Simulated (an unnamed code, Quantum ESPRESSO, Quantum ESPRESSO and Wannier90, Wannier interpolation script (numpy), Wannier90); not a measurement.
**Berry curvature and Hall response of FeCo**

Wanted: a Wannier model of FeCo with spin–orbit coupling, checked against the run, and its Hall response.

Program: Quantum ESPRESSO and Wannier90. Level of theory: PBE, plane waves, spinors with spin–orbit coupling; Wannier interpolation. Results are calculated unless marked as measured.

## (1) The structure

The structure is cubic, space group Pm-3m (No. 221). Conventional cell: a = 2.857 Å, b = 2.857 Å, c = 2.857 Å, α = 90.00°, β = 90.00°, γ = 90.00°. Nearest to Fe lie 8 Co at 2.47 Å. Co has 8 Fe at 2.47 Å nearest. Farther neighbours are not listed.

The cell is taken from the Crystallography Open Database. 

## (2) The state with spin–orbit coupling

Anomalous and spin Hall currents need spin–orbit coupling here, so the states are spinors from the start. The run fixes the density and the energy scale for the windows of the Wannier step. With the coupling on, the direction of the moments lowers the symmetry and decides which components may be finite.

Starting order: parallel moments, majority spin along (0.58, 0.58, 0.58).

scf.in reads:

```
&control
  calculation = 'scf', prefix = 'w', outdir = './tmp', pseudo_dir = './pseudo'
/
&system
  ibrav = 0, nat = 2, ntyp = 2
  ecutwfc = 82
  occupations = 'smearing', smearing = 'fd', degauss = 0.003675
  nbnd = 55
  noncolin = .true., lspinorb = .true.
  starting_magnetization(1) = 0.262, angle1(1) = 54.7356, angle2(1) = 45.0000
  starting_magnetization(2) = 0.159, angle1(2) = 54.7356, angle2(2) = 45.0000
/
&electrons
  conv_thr = 1e-09, mixing_beta = 0.4, mixing_mode = 'plain', electron_maxstep = 100
/
CELL_PARAMETERS angstrom
 2.85700000 0.00000000 0.00000000
 0.00000000 2.85700000 0.00000000
 0.00000000 0.00000000 2.85700000
ATOMIC_SPECIES
 Fe 1.0 Fe.upf
 Co 1.0 Co.upf
ATOMIC_POSITIONS crystal
 Fe 0.50000000 0.50000000 0.50000000
 Co 0.00000000 0.00000000 0.00000000
K_POINTS automatic
 7 7 7 0 0 0
```

Launch:

```console
> OMP_NUM_THREADS=1 mpirun -n 8 pw.x -nk 8 -in scf.in > scf.out
```

The log of the run:

```text
[excerpt: banner, timings and solver notes left out]
Program PWSCF v.7.5 starts
     bravais-lattice index     =            0
     lattice parameter (alat)  =       5.3989  a.u.
     unit-cell volume          =     157.3719 (a.u.)^3
     number of atoms/cell      =            2
     number of atomic types    =            2
     number of electrons       =        33.00
     number of Kohn-Sham states=           55
     kinetic-energy cutoff     =      82.0000  Ry
     charge density cutoff     =     328.0000  Ry
     scf convergence threshold =      1.0E-09
     mixing beta               =       0.4000
     number of iterations used =            8  plain     mixing
     Exchange-correlation= PBE
                           (   1   4   3   4   0   0   0)
     Noncollinear calculation with spin-orbit
     celldm(1)=   5.398948  celldm(2)=   0.000000  celldm(3)=   0.000000
     celldm(4)=   0.000000  celldm(5)=   0.000000  celldm(6)=   0.000000
     crystal axes: (cart. coord. in units of alat)
               a(1) = (   1.000000   0.000000   0.000000 )
               a(2) = (   0.000000   1.000000   0.000000 )
               a(3) = (   0.000000   0.000000   1.000000 )
     reciprocal axes: (cart. coord. in units 2 pi/alat)
               b(1) = (  1.000000  0.000000  0.000000 )
               b(2) = (  0.000000  1.000000  0.000000 )
               b(3) = (  0.000000  0.000000  1.000000 )
     PseudoPot. # 1 for Fe read from file:
     ./pseudo/Fe.upf
     Pseudo is Norm-conserving + core correction, Zval = 16.0
     Generated using ONCVPSP code by D. R. Hamann
     PseudoPot. # 2 for Co read from file:
     ./pseudo/Co.upf
     Pseudo is Norm-conserving + core correction, Zval = 17.0
     Generated using ONCVPSP code by D. R. Hamann
     atomic species   valence    mass     pseudopotential
     Fe               16.00     1.00000     Fe( 1.00)
     Co               17.00     1.00000     Co( 1.00)
     12 Sym. Ops., with inversion, found
   Cartesian axes
     site n.     atom                  positions (alat units)
         1        Fe     tau(   1) = (   0.5000000   0.5000000   0.5000000  )
         2        Co     tau(   2) = (   0.0000000   0.0000000   0.0000000  )
     number of k points=    44  Fermi-Dirac smearing, width (Ry)=  0.0037
                       cart. coord. in units 2pi/alat
        k(    1) = (   0.0000000   0.0000000   0.0000000), wk =   0.0029155
        k(    2) = (   0.0000000   0.0000000   0.1428571), wk =   0.0174927
[... cut ...]
    15.9150  15.9237  16.3370  16.3811  16.4012  16.4727  16.4928  16.5788
    19.0060  19.0389  19.5825  19.8921  20.7857  22.2024  22.3152  23.3922
    24.7684  25.9380  26.3587  27.2917  28.5777  29.2269  30.5593  31.1361
    31.3610  31.8689  33.3563  33.9002  46.5772  46.6353  47.6816
          k = 0.2857 0.4286-0.4286 (  1968 PWs)   bands (ev):
   -77.9390 -76.0248 -70.6022 -67.4555 -42.1674 -41.7075 -40.6801 -39.4721
   -39.0105 -38.6556 -37.4125 -36.9472 -36.2592 -33.8204 -33.3530 -32.9736
    13.5776  13.8804  14.1351  14.1983  15.0697  15.0887  15.1071  15.3117
    15.9095  15.9292  16.3367  16.3786  16.4073  16.4647  16.4982  16.5789
    19.0061  19.0378  19.5830  19.8920  20.7860  22.2024  22.3152  23.3920
    24.7684  25.9380  26.3587  27.2918  28.5777  29.2270  30.5602  31.1309
    31.3660  31.8682  33.3563  33.9002  46.5772  46.6354  47.6813
          k =-0.4286 0.4286 0.4286 (  1944 PWs)   bands (ev):
   -77.9381 -76.0238 -70.6006 -67.4537 -42.1696 -41.7096 -40.6824 -39.4744
   -39.0128 -38.6583 -37.4187 -36.9538 -36.2655 -33.8271 -33.3601 -32.9808
    13.9527  14.1281  14.1327  14.6056  14.6230  14.6416  15.5936  15.7745
    15.7832  15.9726  16.1862  16.1919  16.3928  16.3958  16.4397  16.4472
    19.0248  19.0262  19.9043  19.9056  22.7032  23.9458  24.6784  24.6951
    25.6726  25.6790  26.5940  27.3236  27.4730  27.4995  28.2868  28.3102
    28.7158  29.2836  30.3801  31.0287  51.3726  51.3818  51.4116
     the Fermi energy is    18.4146 ev
!    total energy              =    -556.69030471 Ry
     estimated scf accuracy    <          6.5E-10 Ry
     smearing contrib. (-TS)   =      -0.00072982 Ry
     internal energy E=F+TS    =    -556.68957489 Ry
     The total energy is F=E-TS. E is the sum of the following terms:
     one-electron contribution =    -238.00831728 Ry
     hartree contribution      =     140.18197665 Ry
     xc contribution           =     -91.64716482 Ry
     ewald contribution        =    -367.21606944 Ry
     total magnetization       =     2.63     2.63     2.63 Bohr mag/cell
     absolute magnetization    =     4.89 Bohr mag/cell
     convergence has been achieved in  12 iterations
     XML data file, charge density, pseudopotentials, collected wavefunctions
     Called by init_run:
     Called by electrons:
     Called by c_bands:
     Called by *egterg:
     Called by h_psi:
                                        0.00s GPU  (     252 calls)
     General routines
     Parallel routines
=------------------------------------------------------------------------------=
   JOB DONE.
=------------------------------------------------------------------------------=
=------------------------------------------------------------------------------=
   JOB DONE.
=------------------------------------------------------------------------------=
```

The job ended after 18 s (8 MPI ranks of Arm Neoverse V2, shared host; 2.3 min of CPU time).

Read from the output:

```yaml
fermi_energy: 18.41 eV
magnetization: 2.63, 2.63, 2.63 μB
absolute_magnetization: 4.89 μB
```

Spin moment in the sphere by atom:

| atom | x (μB) | y (μB) | z (μB) | size |
| --- | --- | --- | --- | --- |
| Fe1 | 1.66 | 1.66 | 1.66 | 2.87 |
| Co2 | 1.05 | 1.05 | 1.05 | 1.82 |

The run ends ferromagnetic, in the typed pattern.

## (3) Reference path

A path that lies mostly off the mesh serves as the test of the interpolation.

bands.in reads:

```
&control
  calculation = 'bands', prefix = 'w', outdir = './tmp', pseudo_dir = './pseudo', verbosity = 'low'
/
&system
  ibrav = 0, nat = 2, ntyp = 2
  ecutwfc = 82
  occupations = 'smearing', smearing = 'fd', degauss = 0.003675
  nbnd = 55
  noncolin = .true., lspinorb = .true.
  starting_magnetization(1) = 0.262, angle1(1) = 54.7356, angle2(1) = 45.0000
  starting_magnetization(2) = 0.159, angle1(2) = 54.7356, angle2(2) = 45.0000
/
&electrons
  conv_thr = 1e-09, mixing_beta = 0.4, mixing_mode = 'plain', electron_maxstep = 100, diago_full_acc = .true.
/
CELL_PARAMETERS angstrom
 2.85700000 0.00000000 0.00000000
 0.00000000 2.85700000 0.00000000
 0.00000000 0.00000000 2.85700000
ATOMIC_SPECIES
 Fe 1.0 Fe.upf
 Co 1.0 Co.upf
ATOMIC_POSITIONS crystal
 Fe 0.50000000 0.50000000 0.50000000
 Co 0.00000000 0.00000000 0.00000000
K_POINTS crystal_b
6
 0.00000000 0.00000000 0.00000000 10
 0.00000000 0.50000000 0.00000000 10
 0.50000000 0.50000000 0.00000000 10
 0.00000000 0.00000000 0.00000000 10
 0.50000000 0.50000000 0.50000000 10
 0.00000000 0.50000000 0.00000000 10
```

Launch:

```console
> OMP_NUM_THREADS=1 mpirun -n 8 pw.x -nk 8 -in bands.in > bands.out
```

The log of the run:

```text
[excerpt: banner, timings and solver notes left out]
[banner, memory and clock lines left out]
     bravais-lattice index     =            0
     lattice parameter (alat)  =       5.3989  a.u.
     unit-cell volume          =     157.3719 (a.u.)^3
     number of atoms/cell      =            2
     number of atomic types    =            2
     number of electrons       =        33.00
     number of Kohn-Sham states=           55
     kinetic-energy cutoff     =      82.0000  Ry
     charge density cutoff     =     328.0000  Ry
     Exchange-correlation= PBE
[...]
-77.9428 -76.0289 -70.6094 -67.4636 -42.1529 -41.6922 -40.6626 -39.4547
   -38.9925 -38.6362 -37.3943 -36.9269 -36.2363 -33.7980 -33.3284 -32.9458
    12.9861  13.0793  13.4835  13.6359  14.4563  14.6426  15.3885  15.4255
    15.7304  15.7742  16.0918  16.3656  16.7429  17.2271  17.2950  17.2970
    17.4159  17.5482  18.0395  18.1332  18.1650  19.1316  19.5477  20.5073
    33.9947  34.0866  34.1477  34.2350  34.5755  34.6024  34.6661  34.7358
    34.8208  34.9487  34.9536  35.7497  36.7390  37.1087  37.2146
     XML data file, pseudopotentials, collected wavefunctions
                                        0.00s GPU  (     269 calls)
                                        0.00s GPU  (     269 calls)
```

Wall time 13 s (8 MPI ranks).

## (4) States on the Wannier mesh

This interface needs every point of a uniform mesh, without symmetry, and many empty states for the outer window.

nscf.in reads:

```
&control
  calculation = 'nscf', prefix = 'w', outdir = './tmp', pseudo_dir = './pseudo', verbosity = 'low'
/
&system
  ibrav = 0, nat = 2, ntyp = 2
  ecutwfc = 82
  occupations = 'smearing', smearing = 'fd', degauss = 0.003675
  nbnd = 90
  noncolin = .true., lspinorb = .true.
  starting_magnetization(1) = 0.262, angle1(1) = 54.7356, angle2(1) = 45.0000
  starting_magnetization(2) = 0.159, angle1(2) = 54.7356, angle2(2) = 45.0000
  nosym = .true., noinv = .true.
/
&electrons
  conv_thr = 1e-09, mixing_beta = 0.4, mixing_mode = 'plain', electron_maxstep = 100, diago_full_acc = .true.
/
CELL_PARAMETERS angstrom
 2.85700000 0.00000000 0.00000000
 0.00000000 2.85700000 0.00000000
 0.00000000 0.00000000 2.85700000
ATOMIC_SPECIES
 Fe 1.0 Fe.upf
 Co 1.0 Co.upf
ATOMIC_POSITIONS crystal
 Fe 0.50000000 0.50000000 0.50000000
 Co 0.00000000 0.00000000 0.00000000
K_POINTS crystal
125
 0.0000000000 0.0000000000 0.0000000000 0.00800000
 0.0000000000 0.0000000000 0.2000000000 0.00800000
 0.0000000000 0.0000000000 0.4000000000 0.00800000
 ... (the rest of the uniform mesh)
```

Launch:

```console
> OMP_NUM_THREADS=1 mpirun -n 8 pw.x -nk 8 -in nscf.in > nscf.out
```

The log of the run:

```text
[excerpt: banner, timings and solver notes left out]
[banner, memory and clock lines left out]
     bravais-lattice index     =            0
     lattice parameter (alat)  =       5.3989  a.u.
     unit-cell volume          =     157.3719 (a.u.)^3
     number of atoms/cell      =            2
     number of atomic types    =            2
     number of electrons       =        33.00
     number of Kohn-Sham states=           90
     kinetic-energy cutoff     =      82.0000  Ry
     charge density cutoff     =     328.0000  Ry
[...]
new r_m :   0.3572 (alat units)  1.9287 (a.u.) for type    2
     The potential is recalculated from file :
     ./tmp/w.save/charge-density
     Starting wfcs are   40 randomized atomic wfcs +   50 random wfcs
     Band Structure Calculation
     End of band structure calculation
     Number of k-points >= 100: set verbosity='high' to print the bands.
     the Fermi energy is    18.4035 ev
     (compare with:    18.4146 eV, computed in scf)
     XML data file, pseudopotentials, collected wavefunctions
                                        0.00s GPU  (     565 calls)
                                        0.00s GPU  (     565 calls)
```

Elapsed: 56 s, on 8 MPI ranks; 7.4 min of CPU time.

## (5) Overlaps, projections and spin matrices

Overlaps between neighbouring points give spreads and the position operator; the spin matrices serve the spin current.

pw2wan.in reads:

```
&inputpp
  outdir = './tmp', prefix = 'w', seedname = 'w'
  write_mmn = .true., write_amn = .true., write_spn = .true., spn_formatted = .true.
/
```

Launch:

```console
> OMP_NUM_THREADS=1 mpirun -n 8 pw2wannier90.x -in pw2wan.in > pw2wannier90.out
```

The log of the run:

```text
[excerpt: banner, timings and solver notes left out]
[banner, memory and clock lines left out]
     Reading nscf_save data
     ./tmp/w.save/
     IMPORTANT: XC functional enforced from input :
     Exchange-correlation= PBE
                           (   1   4   3   4   0   0   0)
     Any further DFT definition will be discarded
     Please, verify this is what you really want
     Reading collected, re-writing distributed wavefunctions
      Spin CASE ( non-collinear )
  Wannier mode is: standalone
  -----------------
  *** Reading nnkp
  -----------------
[...]
0.500000    0.500000    0.500000  1  1  1    1.000000
[... cut ...]
  *** Compute  A projections
  Number of local k points =      125
  AMN calculated
  ---------------
  *** Compute  M
  ---------------
  Number of local k points =      125
  MMN calculated
  ------------------
  *** Compute  Spin
  ------------------
  Number of local k points =      125
  SPIN calculated
  *** Orbital terms are not computed
  *** SHC terms are not computed
  ----------------
  *** Write bands
  ----------------
  *** Plot info is not printed
  *** Parity info is not printed
  ------------
  *** Stop pp
  ------------
     Internal routines:
     Internal routines:
```

Elapsed: 18 s, on 8 MPI ranks; 2.4 min of CPU time.

## (6) Wannier90

The subspace is chosen for smoothness across the zone with the frozen states kept; with no localisation steps the functions are the projections of the trial orbitals on that subspace.

w.win reads:

```
num_wann = 36
num_bands = 74
exclude_bands = 1-16
dis_win_max = 68.37
dis_froz_max = 21.41
dis_num_iter = 100
dis_conv_tol = 1e-7
dis_mix_ratio = 0.8
num_iter = 0
conv_tol = 1e-6
conv_window = 4
num_print_cycles = 50
guiding_centres = true
spinors = true
spn_formatted = true
write_u_matrices = true
begin projections
f=0.500000,0.500000,0.500000:s;p;d
f=0.000000,0.000000,0.000000:s;p;d
end projections
begin unit_cell_cart
ang
 2.85700000 0.00000000 0.00000000
 0.00000000 2.85700000 0.00000000
 0.00000000 0.00000000 2.85700000
end unit_cell_cart
begin atoms_frac
Fe 0.50000000 0.50000000 0.50000000
Co 0.00000000 0.00000000 0.00000000
end atoms_frac
mp_grid = 5 5 5
begin kpoints
 0.0000000000 0.0000000000 0.0000000000
 0.0000000000 0.0000000000 0.2000000000
 0.0000000000 0.0000000000 0.4000000000
 ... (the rest of the uniform mesh)
end kpoints
```

Launch:

```console
> OMP_NUM_THREADS=1 mpirun -n 8 wannier90.x w > wannier90.out
```

The log of the run:

```text
[excerpt: banners, tables of k-points and intermediate centres left out]
                                    SYSTEM
                                    ------
                              Lattice Vectors (Ang)
                    a_1     2.857000   0.000000   0.000000
                    a_2     0.000000   2.857000   0.000000
                    a_3     0.000000   0.000000   2.857000
                   Unit Cell Volume:      23.32012  (Ang^3)
                        Reciprocal-Space Vectors (Ang^-1)
                    b_1     2.199225   0.000000   0.000000
                    b_2     0.000000   2.199225   0.000000
                    b_3     0.000000   0.000000   2.199225
 *----------------------------------------------------------------------------*
 |   Site       Fractional Coordinate          Cartesian Coordinate (Ang)     |
 +----------------------------------------------------------------------------+
 | fe   1   0.50000   0.50000   0.50000   |    1.42850   1.42850   1.42850    |
 | co   1   0.00000   0.00000   0.00000   |    0.00000   0.00000   0.00000    |
 *----------------------------------------------------------------------------*
                                ------------
                                K-POINT GRID
                                ------------
             Grid size =  5 x  5 x  5      Total points =  125
 *---------------------------------- MAIN ------------------------------------*
 |  Number of Wannier Functions               :                36             |
 |  Number of Objective Wannier Functions     :                36             |
 |  Number of input Bloch states              :                74             |
[... cut ...]
  WF centre and spread    4  (  1.428500,  1.428500,  1.428500 )     1.62125096
  WF centre and spread    5  (  1.428500,  1.428500,  1.428500 )     1.59664465
  WF centre and spread    6  (  1.428500,  1.428500,  1.428500 )     1.62123366
  WF centre and spread    7  (  1.428500,  1.428500,  1.428500 )     1.59664465
  WF centre and spread    8  (  1.428500,  1.428500,  1.428500 )     1.62123366
  WF centre and spread    9  (  1.428500,  1.428500,  1.428500 )     0.52353251
  WF centre and spread   10  (  1.428500,  1.428500,  1.428500 )     0.56128095
  WF centre and spread   11  (  1.428500,  1.428500,  1.428500 )     0.52427702
  WF centre and spread   12  (  1.428500,  1.428500,  1.428500 )     0.54717152
  WF centre and spread   13  (  1.428500,  1.428500,  1.428500 )     0.52427702
  WF centre and spread   14  (  1.428500,  1.428500,  1.428500 )     0.54717152
  WF centre and spread   15  (  1.428500,  1.428500,  1.428500 )     0.52352565
  WF centre and spread   16  (  1.428500,  1.428500,  1.428500 )     0.56128780
  WF centre and spread   17  (  1.428500,  1.428500,  1.428500 )     0.52427584
  WF centre and spread   18  (  1.428500,  1.428500,  1.428500 )     0.54717270
  WF centre and spread   19  ( -0.000000,  0.000000, -0.000000 )     1.61138314
  WF centre and spread   20  (  0.000000,  0.000000, -0.000000 )     1.61989129
  WF centre and spread   21  ( -0.000000,  0.000000, -0.000000 )     1.54799839
  WF centre and spread   22  (  0.000000, -0.000000,  0.000000 )     1.56071717
  WF centre and spread   23  (  0.000000,  0.000000,  0.000000 )     1.54803726
  WF centre and spread   24  (  0.000000, -0.000000, -0.000000 )     1.56067835
  WF centre and spread   25  (  0.000000, -0.000000, -0.000000 )     1.54803726
  WF centre and spread   26  (  0.000000,  0.000000, -0.000000 )     1.56067835
  WF centre and spread   27  (  0.000000, -0.000000, -0.000000 )     0.49373131
  WF centre and spread   28  (  0.000000,  0.000000,  0.000000 )     0.51726201
  WF centre and spread   29  (  0.000000,  0.000000, -0.000000 )     0.50770530
  WF centre and spread   30  (  0.000000,  0.000000,  0.000000 )     0.51868062
  WF centre and spread   31  ( -0.000000, -0.000000, -0.000000 )     0.50770530
  WF centre and spread   32  (  0.000000,  0.000000,  0.000000 )     0.51868062
  WF centre and spread   33  (  0.000000, -0.000000, -0.000000 )     0.49373270
  WF centre and spread   34  (  0.000000,  0.000000, -0.000000 )     0.51726063
  WF centre and spread   35  (  0.000000,  0.000000, -0.000000 )     0.50770654
  WF centre and spread   36  ( -0.000000,  0.000000,  0.000000 )     0.51867938
  Sum of centres and spreads ( 25.713000, 25.713000, 25.713000 )    36.04904252
         Spreads (Ang^2)       Omega I      =    19.668075717
        ================       Omega D      =     0.000003084
                               Omega OD     =    16.380963718
    Final Spread (Ang^2)       Omega Total  =    36.049042520
 Writing checkpoint file w.chk... done
 *---------------------------------------------------------------------------*
 |                               PLOTTING                                    |
 *---------------------------------------------------------------------------*
 *===========================================================================*
 *===========================================================================*
 All done: wannier90 exiting
```

This step gave:

* gauge-invariant spread: 19.67 Å²
* diagonal spread: 3.08e-6 Å²
* off-diagonal spread: 16.38 Å²
* total spread: 36.05 Å²

[end of part 1 of 3]

[Logs and program files are shortened in this print: banners, set-up blocks, solver, clock and traceback lines can be left out without a mark of their own.]

[Logs are printed without paths, hosts, clocks, repeated set-up lines and the standing remarks that a program may print on its own settings, such as how far it seeks lower states.]

[Hosts, paths, dates, database ids (printed as entryN), source tags and the programs' standing remarks are cut or masked in the printed files.]

[Where a cell is said to come from a database of computed structures, the database is the Materials Project.]

[Lattice constants of own cells that a recipe calls measured were typed without a cited source.]
